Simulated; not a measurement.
# PbSe (Clausthalite, Fm-3m): lattice thermal conductivity

Aim: the lattice thermal conductivity of PbSe (Clausthalite) against temperature, and which phonons carry it.

What experiment has found for this phase:
- thermal conductivity 2 W/m/K near room temperature (given in “Combining the AFLOW GIBBS and Elastic Libraries to efficiently and robustly screen thermo-mechanical properties of solids”, 2017, arXiv:1611.05714)
- thermal conductivity 2 W/m/K near room temperature (given in “Predicting the lattice thermal conductivity of solids by solving the Boltzmann transport equation: AFLOW - AAPL an automated, accurate and efficient framework”, 2017, arXiv:1611.05481)

Method: DFT LDA, scalar-relativistic, plane waves, PAW, in the first sound run; inputs show where later runs differ.

This is a report of a sequence of runs, with most program output left out.

**1. The starting structure**

Symmetry: Fm-3m, No. 225, cubic system. The conventional cell has a = 6.121 Å, b = 6.121 Å, c = 6.121 Å, α = 90.00°, β = 90.00°, γ = 90.00°. Pb has 6 Se at 3.06 Å nearest. Nearest to Se lie 6 Pb at 3.06 Å. Farther neighbours and most contacts between anions are not listed.

**2. Probe on a coarse mesh**

A cheap single point shows whether the cell is a metal or an insulator and how far it is from rest; that sets the k-mesh and the occupations of what follows.

Input file input.yaml:

```yaml
crystal:
  lattice:
    - [0.0, 3.06065, 3.06065]
    - [3.06065, 0.0, 3.06065]
    - [3.06065, 3.06065, 0.0]
  atoms:
    - { symbol: Pb, position: [0.0, 0.0, 0.0] }
    - { symbol: Se, position: [0.5, 0.5, 0.5] }
kpoints:
  mp_grid: { grid: [6, 6, 6] }
hamiltonian:
  xc: lda
scf:
  occupations: { method: gaussian, width: 0.1 }
output:
  forces: true
  stress: true
  eigenvalues: true
```

The run is started by

```console
$ dft run input.yaml --threads 4 --pin off --max-ram 16384MiB --backend cpu --events-out ev --progress --plain --runs-dir out
```

Run time: 1.1 s. Hardware: 4 threads of Arm Neoverse V1, shared host; peak memory 0.31 GiB; 1.9 s of CPU time.

This step gave:

* pressure: -2.187 GPa
* volume per atom: 28.67 Å³
* gap on the k-mesh: 0.1853 eV

The start is under -2.2 GPa at this level and looks like an insulator or semiconductor on this mesh.

**3. Finding the static equilibrium**

Phonons are second derivatives about a minimum, so cell and atoms are relaxed first, inside the symmetry of the start.

input.yaml, the sections that differ from step 2:

```yaml
kpoints:
  mp_grid: { grid: [10, 10, 10] }
scf:
  occupations: { method: gaussian, width: 0.01 }
output:
  forces: true
  stress: true
  eigenvalues: true
  write_density: true
  write_potential: true
  elf: true
  volumetric_format: npy
relax:
  adjacent_minimum: "off"
  f_tol: 0.005
  max_steps: 80
  cell: { stress_tol: 0.05 }
# crystal, hamiltonian: as in step 2
```

Run time: 3.7 s. Hardware: 4 threads; peak memory 0.39 GiB.

Step by step:

```csv
step,energy less that of the first step (eV),largest force component (eV/Å),pressure (GPa),volume (Å³)
1,0.0000,0.0000,-2.10,57.34
2,-0.0112,0.0000,1.19,54.00
3,-0.0152,0.0000,-0.03,55.17
4*,-0.0149,0.0000,-0.03,55.17
```

Relaxation steps marked * repeat the geometry before them on a plane-wave basis chosen anew for their cell, so energy and pressure can jump there.

The run keeps the 48 symmetry operations that it works with, so distortions that break them were not tested.

```csv
"conventional cell, symmetrised",before,after,change
a (Å),6.121,6.043,-1.3 %
b (Å),6.121,6.043,-1.3 %
c (Å),6.121,6.043,-1.3 %
volume (Å³/atom),28.67,27.58,-3.8 %
```

Final coordinates:

```cif
data_structure
_symmetry_space_group_name_H-M 'P 1'
_symmetry_Int_Tables_number 1
_cell_length_a 4.2730
_cell_length_b 4.2730
_cell_length_c 4.2730
_cell_angle_alpha 60.000
_cell_angle_beta 60.000
_cell_angle_gamma 60.000
_cell_volume 55.17
loop_
_atom_site_label
_atom_site_type_symbol
_atom_site_fract_x
_atom_site_fract_y
_atom_site_fract_z
_atom_site_occupancy
Pb1 Pb 0.00000 0.00000 0.00000 1
Se2 Se 0.50000 0.50000 0.50000 1
```

This step gave:

| Item | Value |
| --- | --- |
| pressure | -0.02898 GPa |
| volume per atom | 27.58 Å³ |
| gap on the k-mesh | 0.05094 eV |

ELF in the ac plane of the conventional cell at fractional y = 0.000, with atoms of Pb and Se within 0.2 Å of it. It is the smooth field of the valence electrons, not physical close to the nuclei.

Ten even steps from '_' (0.01) to '@' (0.78), each cell a mean:
```
__::==--==%%@@##==++@@@@++--==--__
--====----##@@@@@@@@@@%%==::==++--
====--::::++%%@@@@@@%%**--..--====
----::....::==++****++--..__..::--
**++==::__..::------::..__..--==++
@@@@##==::::--========::..--**%%@@
@@@@@@##----====----++==::++%%@@@@
==##@@%%==--==::____--==--**@@@@++
::##@@%%======..____--==--**@@@@==
**@@@@##----++--..::====--++@@@@##
@@@@@@**::::==++======--::==%%@@@@
%%##**--....::--==----::..::++##%%
==--::..__..::--====--::__..::--==
==--::....--**##%%%%##==::..::----
==++==::::**@@@@@@@@@@##==::--====
..--++----##@@@@####@@@@++--====::
__..======%%@@**::==@@@@**--==--__
```
Columns run along a (6.0 Å), rows up along c (6.0 Å), edges of the conventional cell, whose origin can differ from the input's. Atoms in or near the plane, at fractional coordinates: Pb at (0.00, 0.00), Pb at (0.50, 0.50), Se at (0.50, 0.00), Se at (0.00, 0.50).

Valence density in the ac plane of the conventional cell at fractional y = 0.000, with atoms of Pb and Se within 0.2 Å of it. It is the smooth field of the valence electrons, not physical close to the nuclei.

Values in e/Å³, 9 rows by 16 columns, each cell a mean:
```
 5  3  1  0  0  0  1  8 12  3  1  0  0  0  2  4
 1  0  0  0  0  0  0  0  0  0  0  0  0  0  0  1
 0  0  0  0  0  0  0  0  0  0  0  0  0  0  0  0
 5  2  1  0  0  0  1  3  4  2  1  0  0  0  1  4
27  7  1  0  0  1  3  7  8  4  1  0  0  1  2 17
 2  1  0  0  0  0  1  2  2  1  0  0  0  0  1  2
 0  0  0  0  0  0  0  0  0  0  0  0  0  0  0  0
 1  1  0  0  0  0  0  1  1  1  0  0  0  0  0  1
 7  4  1  0  0  0  2 14 21  5  1  0  0  1  2  6
```
Columns run along a (6.0 Å), rows up along c (6.0 Å), edges of the conventional cell, whose origin can differ from the input's. Atoms in or near the plane, at fractional coordinates: Pb at (0.00, 0.00), Pb at (0.50, 0.50), Se at (0.50, 0.00), Se at (0.00, 0.50).

Electrostatic potential energy in the ac plane of the conventional cell at fractional y = 0.000, with atoms of Pb and Se within 0.2 Å of it. With pseudopotentials it is smooth inside the atoms' cores, unlike the true potential.

Values in eV, 9 rows by 16 columns, each cell a mean:
```
-26 -30 -13   6  10   5  -8  -5  -4  -8  -2   9   9  -2 -26 -28
 -5   1   8  11  12  11   8   4   2   6  10  12  12   9   4  -3
  7   9  11  12  12  11   8   4   3   6  10  12  12  12  10   8
 -7  -7   2  10  10   2 -19 -28 -28 -26  -7   8  11   7  -5  -7
  3  -6  -6   8   8  -7 -31 -23 -18 -30 -20   5   9   2  -9   0
 -6  -4   6  11  10   5 -11 -23 -24 -18  -1   9  11   9   0  -6
  9  10  11  12  12  11  10   8   8   9  11  12  12  12  10   9
-16  -8   4  10  12  10   5  -2  -3   1   9  12  11   8  -2 -13
-21 -30 -18   5  10   3  -9  -2   1  -7  -4   8   8  -5 -29 -25
```
Columns run along a (6.0 Å; values clipped at the 3rd and 97th percentile), rows up along c (6.0 Å), edges of the conventional cell, whose origin can differ from the input's. Atoms in or near the plane, at fractional coordinates: Pb at (0.00, 0.00), Pb at (0.50, 0.50), Se at (0.50, 0.00), Se at (0.00, 0.50).

The relaxation ends with a pressure of -0.03 GPa.

**4. Tight relaxation**

The thresholds are tightened for a last relaxation ahead of the phonons, and where mesh or smearing change with them the cell follows.

input.yaml, the sections that differ from step 3:

```yaml
crystal:
  lattice:
    - [0.0, 3.0214651381, 3.0214651381]
    - [3.0214651381, 0.0, 3.0214651381]
    - [3.0214651381, 3.0214651381, 0.0]
  atoms:
    - { symbol: Pb, position: [0.0, 0.0, 0.0] }
    - { symbol: Se, position: [0.5, 0.5, 0.5] }
output:
  forces: true
  stress: true
  eigenvalues: true
relax:
  adjacent_minimum: "off"
  f_tol: 0.001
  max_steps: 60
  cell: { stress_tol: 0.01 }
# kpoints, hamiltonian, scf: as in step 3
```

Wall time 3.8 s (4 threads); peak memory 0.39 GiB.

Little changed from the start: no atom moved by 0.005 Å and no cell edge by 0.1 %.

Numbers from this step:

```yaml
pressure: -1.56e-4 GPa
volume_per_atom: 27.57 Å³
gap_on_the_k_mesh: 0.04917 eV
```

The residual pressure is -1.6e-4 GPa, small enough for phonons.

**5. Relaxing at another setting**

The functional, the potentials or the cutoff change, so the crystal is relaxed again at the new setting.

This step: DFT LDA, spin-orbit coupling, plane waves, PAW.

input.yaml, the sections that differ from step 4:

```yaml
crystal:
  lattice:
    - [0.0, 3.020967111, 3.020967111]
    - [3.020967111, 0.0, 3.020967111]
    - [3.020967111, 3.020967111, 0.0]
  atoms:
    - { symbol: Pb, position: [0.0, 0.0, 0.0] }
    - { symbol: Se, position: [0.5, 0.5, 0.5] }
hamiltonian:
  xc: lda
  pseudopotentials: { kind: paw_fr }
magnetization:
  noncollinear: true
  spin_orbit: true
# kpoints, scf, output, relax: as in step 4
```

The job ended after 18 s (4 threads; peak memory 0.64 GiB; 68 s of CPU time).

Relaxation path:

```csv
step,energy less that of the first step (eV),largest force component (eV/Å),pressure (GPa),volume (Å³)
1,0.0000,0.0000,-0.49,55.14
2,-0.0006,0.0000,0.29,54.39
3,-0.0008,0.0000,0.00,54.67
4*,-0.0007,0.0000,0.00,54.67
```

Relaxation steps marked * repeat the geometry before them on a plane-wave basis chosen anew for their cell, so energy and pressure can jump there.

The run keeps the 48 symmetry operations that it works with, so distortions that break them were not tested.

```csv
"conventional cell, symmetrised",before,after,change
a (Å),6.042,6.025,-0.3 %
b (Å),6.042,6.025,-0.3 %
c (Å),6.042,6.025,-0.3 %
volume (Å³/atom),27.57,27.34,-0.8 %
```

Final coordinates:

```xyz
2
Lattice="0.0000 3.0124 3.0124 3.0124 0.0000 3.0124 3.0124 3.0124 0.0000" Properties=species:S:1:pos:R:3 pbc="T T T"
Pb    0.0000    0.0000    0.0000
Se    3.0124    3.0124    3.0124
```

Numbers from this step:

| Property | Result |
| --- | --- |
| pressure | -0.004929 GPa |
| gap on the k-mesh | 0.4670 eV |
| volume per atom | 27.34 Å³ |

The residual pressure is -0.0049 GPa, small enough for phonons.

**6. A first try at the third-order batch**

This batch did not finish: the script that drives the runs cut it off, as soon as it could not fit the time left for it.

Input file input.yaml:

```yaml
crystal:
  lattice:
    - [0.0, 3.0123957263, 3.0123957263]
    - [3.0123957263, 0.0, 3.0123957263]
    - [3.0123957263, 3.0123957263, 0.0]
  atoms:
    - { symbol: Pb, position: [0.0, 0.0, 0.0] }
    - { symbol: Se, position: [0.5, 0.5, 0.5] }
kpoints:
  mp_grid: { grid: [8, 8, 8] }
hamiltonian:
  xc: lda
  pseudopotentials: { kind: paw_fr }
scf:
  occupations: { method: fixed }
output:
  eigenvalues: true
magnetization:
  noncollinear: true
  spin_orbit: true
phonons:
  method: fd
  dielectric: true
  qmesh: [4, 4, 4]
  temperatures: { t_max: 1000, t_step: 50 }
  qpath:
    path:
      - [[0.0, 0.0, 0.0], [0.5, 0.0, 0.5], [0.625, 0.25, 0.625]]
      - [[0.375, 0.375, 0.75], [0.0, 0.0, 0.0], [0.5, 0.5, 0.5], [0.5, 0.25, 0.75], [0.5, 0.0, 0.5]]
    npoints: 10
  third_order: { supercell: [2, 2, 2], pair_cutoff: 3.162 }
  lattice_thermal_conductivity:
    qmesh: [17, 17, 17]
    temperatures: [100.0, 150.0, 200.0, 300.0, 400.0, 500.0, 600.0, 800.0]
    isotope_mass_variance:
      - { species: Pb, variance: 1.944e-05 }
      - { species: Se, variance: 0.0004628 }
```

Wall time 82 min (4 threads).

The run was cut off at its time limit.

**7. What came out**

- conductivity: not obtained on sound settings

**Reading.** No conductivity was obtained: the third-order run did not finish in the time allowed.

[Logs are printed without paths, hosts, clocks, repeated set-up lines and the standing remarks that a program may print on its own settings, such as how far it seeks lower states.]

[Hosts, paths, dates, database ids (printed as entryN), source tags and the programs' standing remarks are cut or masked in the printed files.]

[A step with changed settings may run another functional than the one named; its input shows which.]

[Pressures of single members of a volume series are the stress at the run's cutoff; with an incomplete basis they can lie off −dE/dV of the same runs, and they are not shown converged.]
